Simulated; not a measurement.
# Calculated records

```cif
data_litao3
_symmetry_space_group_name_H-M 'R3c:H'
_symmetry_Int_Tables_number 161
_cell_length_a 5.1540
_cell_length_b 5.1540
_cell_length_c 13.7830
_cell_angle_alpha 90.000
_cell_angle_beta 90.000
_cell_angle_gamma 120.000
_cell_volume 317.08
loop_
_atom_site_label
_atom_site_type_symbol
_atom_site_symmetry_multiplicity
_atom_site_Wyckoff_symbol
_atom_site_fract_x
_atom_site_fract_y
_atom_site_fract_z
_atom_site_occupancy
Li1 Li 6 a 0.66667 0.33333 0.05253 1
Ta1 Ta 6 a 0.66667 0.33333 0.33243 1
O1 O 18 b 0.01004 0.38280 0.26353 1
_calc_subject 'LiTaO3 (R3c): spin-orbit coupling beyond the local functionals'
_calc_method 'DFT, HSE06 with spin-orbit coupling, plane waves, PAW (and 1 further level or step)'
_calc_program 'unnamed code'
_calc_settings_of_one_run 'cutoff 420 eV, 4×4×4 k-mesh, default PAW, PAW set soft 2'
_calc_cost '2 runs, 2.1 min in all on 1 × NVIDIA H100 80GB HBM3 (shared by 6 runs) with 3 threads of AMD EPYC 7R13 (Zen 3), shared host (the runs of this entry)'
_calc_notes 'The cell and positions come from the Crystallography Open Database and are kept as given unless a step says otherwise.'
_calc_hse06 '5.41 eV'
_calc_hse06_soc '5.29 eV'
```

[Paths, hosts, dates, memory and timing lines, banners, echoed tables and standing remarks are left out of the program output.]

[Logs are printed without paths, hosts, clocks, repeated set-up lines and the standing remarks that a program may print on its own settings, such as how far it seeks lower states.]

[Runs of the session that timed out or met a known fault of the program may be left out.]

[Cells called generated may have been cut or substituted from an entry of the Crystallography Open Database or the Materials Project.]

[Hosts, paths, dates, database ids (printed as entryN), source tags and the programs' standing remarks are cut or masked in the printed files.]
